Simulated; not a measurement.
**The substitutional impurity As_O in Al2O3 (R-3c) at charge 0**

Wanted: the geometry of As_O at charge 0 in Al2O3 (R-3c), and the states that it brings. We take a cell of 120 host atoms with 1 O taken out and 1 As put in.

Method: plane-wave PAW DFT, PBEsol; relaxation and single points of a defect supercell.

## 1. The structure

The cell holds 120 atoms: 48 Al, 71 O and 1 As. Its edges and angles: a = 9.548 Å, b = 9.548 Å, c = 13.015 Å, α = 90.0°, β = 90.0°, γ = 120.0°. It derives from Al2O3 (space group R-3c). Nearest the centre at fractional (0.680, 0.514, 0.583): As107 at 0.00 Å, Al65 at 1.86 Å, Al91 at 1.86 Å, Al99 at 1.97 Å, Al102 at 1.97 Å, O117 at 2.53 Å, O120 at 2.53 Å, O80 at 2.62 Å.

Screening for the image-charge correction: ε∞ = (3.30, 3.30, 3.26), ε0 = (9.72, 9.72, 11.81), computed on the host (DFPT, PBEsol).

The cell's shortest repeat is 9.5 Å.

The run is spin-polarised, with the moment locked to 1 μB.

## 2. Geometry, PBEsol

The atoms start from small random displacements, which break the site symmetry. Forces are taken at one point at (¼, ¼, ¼). The electron count is odd, so at least one spin is unpaired; this run locks the moment at 1 μB.

Input file q0_M1.relax/input.yaml:

```yaml
crystal:
  lattice:
    - [4.77386743, 0.0, 0.0]
    - [-2.38693371, 4.13429047, 0.0]
    - [0.0, 0.0, 13.01480709]
  atoms:
    - { symbol: Al, position: [0.0, 0.0, 0.64792089] }
    - { symbol: Al, position: [0.33333333, 0.66666667, 0.31458755] }
    - { symbol: Al, position: [0.66666667, 0.33333333, 0.98125422] }
    - { symbol: Al, position: [0.0, 0.0, 0.85207911] }
    - { symbol: Al, position: [0.33333333, 0.66666667, 0.51874578] }
    - { symbol: Al, position: [0.66666667, 0.33333333, 0.18541245] }
    - { symbol: Al, position: [0.0, 0.0, 0.14792089] }
    - { symbol: Al, position: [0.33333333, 0.66666667, 0.81458755] }
    - { symbol: Al, position: [0.66666667, 0.33333333, 0.48125422] }
    - { symbol: Al, position: [0.0, 0.0, 0.35207911] }
    - { symbol: Al, position: [0.33333333, 0.66666667, 0.01874578] }
    - { symbol: Al, position: [0.66666667, 0.33333333, 0.68541245] }
    - { symbol: O, position: [0.02747357, 0.66666667, 0.41666667] }
    - { symbol: O, position: [0.3608069, 0.33333333, 0.08333333] }
    - { symbol: O, position: [0.69414023, 0.0, 0.75] }
    - { symbol: O, position: [0.02747357, 0.3608069, 0.91666667] }
    - { symbol: O, position: [0.3608069, 0.02747357, 0.58333333] }
    - { symbol: O, position: [0.69414023, 0.69414023, 0.25] }
    - { symbol: O, position: [0.30585977, 0.30585977, 0.75] }
    - { symbol: O, position: [0.6391931, 0.97252643, 0.41666667] }
    - { symbol: O, position: [0.97252643, 0.6391931, 0.08333333] }
    - { symbol: O, position: [0.0, 0.69414023, 0.75] }
    - { symbol: O, position: [0.33333333, 0.3608069, 0.41666667] }
    - { symbol: O, position: [0.66666667, 0.02747357, 0.08333333] }
    - { symbol: O, position: [0.0, 0.30585977, 0.25] }
    - { symbol: O, position: [0.33333333, 0.97252643, 0.91666667] }
    - { symbol: O, position: [0.66666667, 0.6391931, 0.58333333] }
    - { symbol: O, position: [0.30585977, 0.0, 0.25] }
    - { symbol: O, position: [0.6391931, 0.66666667, 0.91666667] }
    - { symbol: O, position: [0.97252643, 0.33333333, 0.58333333] }
  supercell: [2, 2, 1]
  defects: [{ substitution: { at: 106, symbol: As } }]
basis:
  ecutwfc: 420
  xc_grid: 2
hamiltonian:
  xc: pbesol
kpoints:
  mp_grid: { grid: [1, 1, 1], shift: [0.25, 0.25, 0.25] }
magnetization:
  spin_polarized: true
  initial_magnetization: 1
  spin_locking: { lock_magnetization: hard }
scf:
  occupations: { method: fixed }
  max_iter: 100
output:
  forces: true
  charged_corrections: { epsilon: [3.3, 3.3, 3.26], static_epsilon: [9.72, 9.72, 11.81] }
relax:
  f_tol: 0.02
  max_steps: 80
  random_displacement: { seed: 3569 }
checkpoint:
  write: "../q0_M1.relax.run"
  compress: false
  write_wavefunctions: true
  write_every: 100000
```

Run with:

```console
$ dft run input.yaml --threads 4 --pin off --max-ram 6594MiB --backend cpu --events-out ev --progress --plain --runs-dir out
```

Numbers of over 12 decimals in the logs are rounded to 6 here.

Log:

```text
[... repeated set-up lines and file paths are left out, and long positions are rounded to six places ...]
Engine: dft, aarch64-unknown-linux-gnu
Pseudopotentials: kind: paw
Pseudopotential: Al, paw, valence charge 3, recommended cutoff 420 eV (normal), Al.paw
Pseudopotential: O, paw, valence charge 6, recommended cutoff 420 eV (normal), O.paw
Pseudopotential: As, paw, valence charge 15, recommended cutoff 420 eV (normal), As.paw
Functional definition: PBEsol
  exchange = pbesol_x
  correlation = pbesol_c
Crystal: 120 atoms, lattice volume = 1027.470 Å³
Basis set: ecut = 420 eV, 20023 PW (Γ), exchange–correlation on 128×128×180 points (8 copies of the dense FFT grid, shifted against one another)
Bands: 413, of which v1, the nominal top of the filled ones, is band 293 counted from 1 (292 counted from 0)
Symmetry: 1 space group operations
k-points: 1
Non-local potential: Al, projectors of the file, l = 0: 2, l = 1: 2, l = 2: 1
Non-local potential: O, projectors of the file, l = 0: 2, l = 1: 2, l = 2: 1
Non-local potential: As, projectors of the file, l = 0: 2, l = 1: 2, l = 2: 3, l = 3: 1
PAW form: soft (Blöchl's): semilocal exchange-correlation on the pseudo side does not see the compensation charge
PAW frozen core: Al, regenerated for the run's functional, and the local potential with it (the file was generated under x = pbe(κ = 0.804, μ = 0.219515), c = pbe(β = 0.066725))
PAW frozen core: O, regenerated for the run's functional, and the local potential with it (the file was generated under x = pbe(κ = 0.804, μ = 0.219515), c = pbe(β = 0.066725))
PAW frozen core: As, regenerated for the run's functional, and the local potential with it (the file was generated under x = pbe(κ = 0.804, μ = 0.219515), c = pbe(β = 0.066725))
PAW one-centre angular grid: Al, 110 points (default); XC on 64 Gauss nodes
PAW one-centre angular grid: O, 110 points (default); XC on 64 Gauss nodes
PAW one-centre angular grid: As, 590 points (default); XC on 64 Gauss nodes
Initial density: superposition of atomic densities (chi_scale 0.1, normalization cell, long waves kept (reshape's long-wave potential 0.93 eV rms))
Starting moments: Σ|m| = 1 μB on 120 of 120 sites
Initial wavefunctions: pseudopotential atomic-orbital guess
Functional: x = pbesol(κ = 0.804, μ = 0.123457), c = pbesol(β = 0.046)
SCF iter   1: F=—  HF=-70027.963204 eV  |F-HF|=—  |Δ(HF+E_count)|=         —  Δρ=5.70e-2 (↑5.69e-2 ↓5.70e-2)  dr2=1.64e2  dr2_m=2.44e-1  M=1.000 μB ∫|m|=1.019 μB  β_m=0.30  ethr=3.10e-3  ⟨swp⟩=5.0  Hψ=2520  notcnv=0  defer=232
preconditioner: auto → Resta (q_TF=auto, 2.484 Å⁻¹)  ε∞=3.4  [insulator: Δε(μ)=0.161 eV  Ē_g=18.036 eV  n_scr=286 (ndim 8)  ℏωp=27.8 eV  f_vac=0.000  ε∞_Penn≈3.4]
spin=Collinear: Resta preconditioning applied to the charge; magnetization (m = ρ↑ − ρ↓) channel mixes plain (no charge-response kernel on spin).
SCF iter   2: F=—  HF=-69991.830017 eV  |F-HF|=—  |Δ(HF+E_count)|=    3.61e1  Δρ=3.00e-2 (↑3.00e-2 ↓3.00e-2)  dr2=5.49e1  dr2_m=5.74e-2  M=1.000 μB ∫|m|=1.022 μB  β_m=0.46  ethr=3.10e-3  ⟨swp⟩=4.0  Hψ=1452  notcnv=0  defer=230
SCF iter   3: F=—  HF=-69977.071652 eV  |F-HF|=—  |Δ(HF+E_count)|=    1.48e1  Δρ=1.43e-2 (↑1.26e-2 ↓1.43e-2)  dr2=4.35e0  dr2_m=1.57e-1  M=1.000 μB ∫|m|=1.149 μB  β_m=0.51  ethr=3.10e-3  ⟨swp⟩=3.5  Hψ=2038  notcnv=0  defer=235
SCF iter   4: F=—  HF=-69976.256154 eV  |F-HF|=—  |Δ(HF+E_count)|=   8.15e-1  Δρ=6.58e-3 (↑6.31e-3 ↓6.58e-3)  dr2=9.02e-1  dr2_m=4.57e-2  M=1.000 μB ∫|m|=1.114 μB  β_m=0.65  ethr=7.44e-4  ⟨swp⟩=2.0  Hψ=1432  notcnv=0  defer=236
SCF iter   5: F=—  HF=-69976.175342 eV  |F-HF|=—  |Δ(HF+E_count)|=   8.08e-2  Δρ=1.74e-3 (↑1.49e-3 ↓1.74e-3)  dr2=7.58e-2  dr2_m=1.49e-3  M=1.000 μB ∫|m|=1.081 μB  β_m=0.65  ethr=1.54e-4  ⟨swp⟩=3.0  Hψ=1403  notcnv=0  defer=237
SCF iter   6: F=—  HF=-69976.173632 eV  |F-HF|=—  |Δ(HF+E_count)|=   1.71e-3  Δρ=4.07e-4 (↑4.07e-4 ↓3.84e-4)  dr2=4.24e-3  dr2_m=8.88e-5  M=1.000 μB ∫|m|=1.072 μB  β_m=0.73  ethr=1.30e-5  ⟨swp⟩=3.0  Hψ=1309  notcnv=0  defer=237
SCF iter   7: F=—  HF=-69976.176076 eV  |F-HF|=—  |Δ(HF+E_count)|=   2.44e-3  Δρ=2.09e-4 (↑1.94e-4 ↓2.09e-4)  dr2=1.24e-3  dr2_m=1.34e-5  M=1.000 μB ∫|m|=1.067 μB  β_m=0.69  ethr=7.25e-7  ⟨swp⟩=2.0  Hψ=1298  notcnv=0  defer=237
SCF iter   8: F=—  HF=-69976.176126 eV  |F-HF|=—  |Δ(HF+E_count)|=   4.94e-5  Δρ=4.56e-5 (↑3.94e-5 ↓4.56e-5)  dr2=7.05e-5  dr2_m=1.08e-6  M=1.000 μB ∫|m|=1.065 μB  β_m=0.80  ethr=2.13e-7  ⟨swp⟩=2.0  Hψ=1180  notcnv=0  defer=237
SCF iter   9: F=—  HF=-69976.176148 eV  |F-HF|=—  |Δ(HF+E_count)|=   2.26e-5  Δρ=3.20e-5 (↑2.78e-5 ↓3.20e-5)  dr2=2.85e-5  dr2_m=3.22e-7  M=1.000 μB ∫|m|=1.065 μB  β_m=0.69  ethr=1.71e-9  ⟨swp⟩=4.0  Hψ=2303  notcnv=0
SCF iter  10: F=-69976.176144 eV  HF=-69976.176144 eV  |F-HF|=4.73e-7  |Δ(HF+E_count)|=   4.04e-6  Δρ=6.34e-6 (↑6.22e-6 ↓6.34e-6)  dr2=1.45e-6  dr2_m=1.18e-8  M=1.000 μB ∫|m|=1.065 μB  ethr=1.71e-9  ⟨swp⟩=2.0  Hψ=2087  notcnv=0
SCF 1 converged in 10 iterations: F = -69976.176144 eV  dr2 = 1.45e-6
  greatest PAW one-centre occupation: 1.000 electrons in one spin orbital (limit 2), on the As atom at site 106 (counted from 0), in its partial waves of l = 2
relax step   1: F+E_penalty+E_count = -69976.17614387 eV  Δ(F+E_penalty+E_count) = +0.000e0 eV  max|allowed force component| = 1.491e1 eV/Å  Δτ_max = 0.0000 Å  (10 SCF iters, dr2 threshold 1.00e-5 eV, accepted)
[... the SCF cycles and remarks between the steps are left out from here to the last step ...]
relax step   2: F+E_penalty+E_count = -69983.95251045 eV  Δ(F+E_penalty+E_count) = -7.776e0 eV  max|allowed force component| = 5.702e0 eV/Å  Δτ_max = 0.1948 Å  (6 SCF iters, dr2 threshold 1.00e-4 eV, accepted)
relax step   3: F+E_penalty+E_count = -69988.84538433 eV  Δ(F+E_penalty+E_count) = -4.893e0 eV  max|allowed force component| = 1.426e0 eV/Å  Δτ_max = 0.2000 Å  (6 SCF iters, dr2 threshold 1.00e-4 eV, accepted)
relax step   4: F+E_penalty+E_count = -69989.03482124 eV  Δ(F+E_penalty+E_count) = -1.894e-1 eV  max|allowed force component| = 4.979e-1 eV/Å  Δτ_max = 0.0815 Å  (5 SCF iters, dr2 threshold 1.00e-4 eV, accepted)
relax step   5: F+E_penalty+E_count = -69989.09776746 eV  Δ(F+E_penalty+E_count) = -6.295e-2 eV  max|allowed force component| = 8.102e-2 eV/Å  Δτ_max = 0.0225 Å  (5 SCF iters, dr2 threshold 1.55e-5 eV, accepted)
relax step   6: F+E_penalty+E_count = -69989.10189163 eV  Δ(F+E_penalty+E_count) = -4.124e-3 eV  max|allowed force component| = 2.317e-2 eV/Å  Δτ_max = 0.0150 Å  (6 SCF iters, dr2 threshold 4.10e-7 eV, accepted)
SCF iter   1: F=—  HF=-69989.101227 eV  |F-HF|=—  |Δ(HF+E_count)|=         —  Δρ=7.24e-5 (↑6.99e-5 ↓7.24e-5)  dr2=1.78e-4  dr2_m=1.26e-6  M=1.000 μB ∫|m|=1.076 μB  β_m=0.30  ethr=4.80e-7  ⟨swp⟩=4.0  Hψ=1579  notcnv=0  defer=237
SCF iter   2: F=—  HF=-69989.101195 eV  |F-HF|=—  |Δ(HF+E_count)|=   3.17e-5  Δρ=5.01e-5 (↑4.86e-5 ↓5.01e-5)  dr2=8.34e-5  dr2_m=5.94e-7  M=1.000 μB ∫|m|=1.076 μB  β_m=0.61  ethr=3.05e-8  ⟨swp⟩=2.0  Hψ=847  notcnv=0  defer=232
SCF iter   3: F=—  HF=-69989.102182 eV  |F-HF|=—  |Δ(HF+E_count)|=   9.87e-4  Δρ=1.04e-5 (↑9.98e-6 ↓1.04e-5)  dr2=3.00e-6  dr2_m=1.30e-8  M=1.000 μB ∫|m|=1.076 μB  β_m=0.61  ethr=1.43e-8  ⟨swp⟩=2.0  Hψ=1179  notcnv=0  defer=232
SCF iter   4: F=—  HF=-69989.102181 eV  |F-HF|=—  |Δ(HF+E_count)|=   4.04e-7  Δρ=3.56e-6 (↑3.56e-6 ↓3.56e-6)  dr2=4.06e-7  dr2_m=1.58e-9  M=1.000 μB ∫|m|=1.076 μB  β_m=0.74  ethr=5.12e-10  ⟨swp⟩=2.0  Hψ=1075  notcnv=0  defer=232
SCF iter   5: F=-69989.102181 eV  HF=-69989.102181 eV  |F-HF|=2.17e-8  |Δ(HF+E_count)|=   4.11e-8  Δρ=1.01e-6 (↑9.84e-7 ↓1.01e-6)  dr2=3.38e-8  dr2_m=8.78e-11  M=1.000 μB ∫|m|=1.076 μB  ethr=1.71e-11  ⟨swp⟩=3.5  Hψ=2007  notcnv=0
SCF 7 converged in 5 iterations: F = -69989.102181 eV  dr2 = 3.38e-8
relax step   7: F+E_penalty+E_count = -69989.10218135 eV  Δ(F+E_penalty+E_count) = -2.897e-4 eV  max|allowed force component| = 8.413e-3 eV/Å  Δτ_max = 0.0033 Å  (5 SCF iters, accepted)
NSCF: frozen V_eff on 1 k-points
the band table was solved once a step of the walk had ended and its energy, with any forces and stress, was formed, with the checks that follow a solve (4144 applications of the Hamiltonian). They found nothing against the state; [...]
SCF converged after 5 iterations
Magnetization: 1.0000 μB (293.0000 up, 292.0000 down)
Absolute magnetization: 1.0764 μB (∫|ρ↑−ρ↓|, with the PAW one-centre terms)
Spin contamination: 0.0019 ħ² per cell (⟨S²⟩ above its minimum at these occupations)
Per-site moments (μB) at R_I (Å): [(0.000223828, 0.748778), (-3.1969313471105145e-7, 0.761922), (-1.6984964110959666e-6, 0.764586), [... 117 left out ...]
Free energy (F): -69989.102181 eV
Harris-Foulkes:  -69989.102181 eV  (|F-HF|=2.17e-8)
Internal energy: -69989.102181 eV  (E = F + TS)
E sigma→0 (E₀):  -69989.102181 eV
Fermi energy:    10.302347 (↑ 10.302347, ↓ 10.081945) eV
--- Per-component energies (eV) ---
  E_band       = 582.877859
  E_kinetic    = 14098.013482
  E_local      = -25095.680656  (includes V_loc(G=0)·N_el)
  E_nonlocal   = 3208.178039
  E_hartree    = 9606.845671
  E_xc         = -7287.014525
  E_vxc        = -8311.028927  (∫ρ·V_xc dr)
  E_paw        = -34484.142846  (= ΣΔE_a)
  E_vpaw       = -2530.475200  (= ΣTr[D̂ρ^β])
  E_aug_tail   = 0.179463  (compensation charges beyond the density's cutoff)
  E_ewald      = -30039.871352
  E_core_change = 4.390543  (= ΣΔE_core)
  E_smearing   = -0.000000  (= −TS)
  E_closure    = 0.000000  (closes the sum)
  Σ components = -69989.102181   (vs F -69989.102181, Δ=0.00e0)
--- Forces (eV/Å), atoms counted from 1 ---
  atom   1  Al     0.00061939    -0.00029081     0.00210584
  atom   2  Al    -0.00046142     0.00126868    -0.00142790
  [... 62 atoms left out ...]
  atom  65  Al     0.00245489     0.00344247     0.00148376
  [... 7 atoms left out ...]
  atom  73  O     -0.00180944    -0.00196634    -0.00330156
  [... 6 atoms left out ...]
  atom  80  O      0.00062910     0.00117388    -0.00323061
  [... 10 atoms left out ...]
  atom  91  Al     0.00208233     0.00406271    -0.00351496
  [... 7 atoms left out ...]
  atom  99  Al     0.00138576    -0.00133188    -0.00452710
  [... 2 atoms left out ...]
  atom 102  Al    -0.00084114    -0.00152837     0.00436898
  [... 4 atoms left out ...]
  atom 107  As    -0.00691950    -0.00841295     0.00155574
  [... 1 atom left out ...]
  atom 109  O      0.00109212     0.00238580     0.00395344
  [... 7 atoms left out ...]
  atom 117  O      0.00007080    -0.00266020     0.00041927
  [... 2 atoms left out ...]
  atom 120  O     -0.00270509    -0.00035104    -0.00083618
  max |Σ_I F_I| component: 3.04e-5 eV/Å
--- Band table (eV) ---
  k-point 0 ↑: bands = ["-23.4397", "-23.3738", "-23.3723", "-23.1944", [... 405 left out ...] "20.9675", "21.0080", "21.0474", "21.0858"]
  k-point 0 ↓: bands = ["-23.3077", "-23.2685", "-23.2672", "-23.1727", [... 405 left out ...] "20.9795", "21.0167", "21.0548", "21.0944"]
--- Relaxed structure (7 steps of the walk, 7 accepted, 0 SCFs on fresh bases) ---
  F+E_penalty+E_count = -69989.10218135 eV   max|allowed force component| = 8.413e-3 eV/Å
  atoms:
    - { symbol: Al, position: [0.005067, 0.007247, 0.649136] }
    - { symbol: Al, position: [0.170433, 0.331967, 0.314298] }
    [... 62 atoms left out ...]
    - { symbol: Al, position: [0.662923, 0.293353, 0.507685] }
    [... 7 atoms left out ...]
    - { symbol: O, position: [0.511132, 0.320224, 0.409298] }
    [... 6 atoms left out ...]
    - { symbol: O, position: [0.826305, 0.481273, 0.407843] }
    [... 10 atoms left out ...]
    - { symbol: Al, position: [0.460975, 0.495344, 0.660164] }
    [... 7 atoms left out ...]
    - { symbol: Al, position: [0.853352, 0.669136, 0.474264] }
    [... 2 atoms left out ...]
    - { symbol: Al, position: [0.836719, 0.685770, 0.693561] }
    [... 4 atoms left out ...]
    - { symbol: As, position: [0.659513, 0.491912, 0.583910] }
    [... 1 atom left out ...]
    - { symbol: O, position: [0.648831, 0.658698, 0.759970] }
    [... 7 atoms left out ...]
    - { symbol: O, position: [0.841273, 0.831644, 0.586699] }
    [... 2 atoms left out ...]
    - { symbol: O, position: [0.999234, 0.673680, 0.581125] }
```

Run time: 4.4 min. Hardware: 4 threads of Arm Neoverse V2, shared host; peak memory 4.5 GiB; 17 min of CPU time.

Step by step:

```tsv
step	energy less that of the first step (eV)	largest force component (eV/Å)
1	0.0000	14.9123
2	-7.7764	5.7025
3	-12.6692	1.4261
4	-12.8587	0.4979
5	-12.9216	0.0810
6	-12.9257	0.0232
7	-12.9260	0.0084
```

The atoms that moved most (Å, from the sites as typed, ahead of the random displacement, the mean shift of all atoms taken out):

```tsv
atom	dx	dy	dz	length
Al65	0.147	-0.329	-0.152	0.391
Al91	-0.358	-0.037	0.152	0.391
As107	-0.103	-0.179	0.000	0.207
Al102	-0.067	0.159	0.098	0.199
Al99	0.171	0.022	-0.099	0.199
O83	0.117	-0.095	-0.088	0.174
O45	-0.141	0.054	0.088	0.174
O82	-0.108	-0.028	0.104	0.152
```

The largest force component ends at 0.0084 eV/Å, within the tolerance of 0.02 eV/Å. The energy fell by 12.93 eV, counted from the randomly displaced start.

Neighbours of As107 at the end:

```tsv
atom	distance (Å)
Al65	2.154
Al91	2.154
Al99	2.279
Al102	2.279
O73	2.745
O82	2.745
O105	2.776
O113	2.776
O120	2.812
O117	2.812
O80	2.821
O109	2.821
O27	2.829
O30	2.829
```

(Continued in part 2 of 2.)

[Logs are printed without paths, hosts, clocks, repeated set-up lines and the standing remarks that a program may print on its own settings, such as how far it seeks lower states.]

[Hosts, paths, dates, database ids (printed as entryN), source tags and the programs' standing remarks are cut or masked in the printed files.]

[A defect's name tells the site on which it was built; relaxed atoms can leave that site.]

[For some hosts the program warned that the k-mesh of the response run may be too coarse for force constants and the static dielectric constant; such warnings are not shown here.]
